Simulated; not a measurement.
# Calculated records

## Lattice dynamics of LiBe (Pm-3m)

Symmetry: Pm-3m, No. 221, cubic system. Conventional cell: a = 2.802 Å, b = 2.802 Å, c = 2.802 Å, α = 90.00°, β = 90.00°, γ = 90.00°. Nearest to Li lie 8 Be at 2.43 Å. Nearest to Be lie 8 Li at 2.43 Å. Farther neighbours are not listed.

| Item | Value |
| --- | --- |
| method | DFT PBEsol, scalar-relativistic, plane waves, PAW; PAW set soft_1 |
| program | unnamed code |
| settings of one run | cutoff 420 eV, 16×16×16 k-mesh, 4×4×4 q-mesh, Methfessel-Paxton occupations, smearing width 0.2 eV, PAW set soft 1 |
| cost | 2 runs, 81 s in all on 4 threads of Arm Neoverse V1, shared host (the runs of this entry) |
| notes | The program’s warnings: eigensolver not converged and vibrations at or below zero. With no gap, or one that is small against the smearing, the frequencies hang on the k mesh and the smearing, most of all near Kohn anomalies. The phonon runs are without spin polarisation, although the cell has an odd electron count. The PAW files were made for PBE and serve the other functionals too. A phonon run warned that its eigensolver left some bands unconverged in a pass. These are harmonic frequencies at zero temperature: anharmonic shifts, linewidths and thermal expansion are left out. |
| space group (within 0.01 Å) | Pm-3m |
| volume per atom | 11.0 Å³ |
| electronic character | no gap on this mesh |
| highest optical mode at the zone centre (no LO-TO term) | 560 cm⁻¹ |
| lowest optical zone-centre mode | 560 cm⁻¹ |
| lowest mode on the q mesh (acoustic modes at Γ apart) | -91.6 cm⁻¹ |
| highest frequency on the path or at a solved wavevector | 560 cm⁻¹ |
| imaginary modes on the 4×4×4 q mesh | yes |

Modes are clearly imaginary (beyond 10i cm⁻¹) at 2 of the 10 irreducible wavevectors, most at q = (0, -0.5, -0.5) (91.6i cm⁻¹), so this structure is not a minimum of the energy. The optical modes at Γ form one degenerate level at 560 cm⁻¹.

[Hosts, paths, dates, database ids (printed as entryN), source tags and the programs' standing remarks are cut or masked in the printed files.]
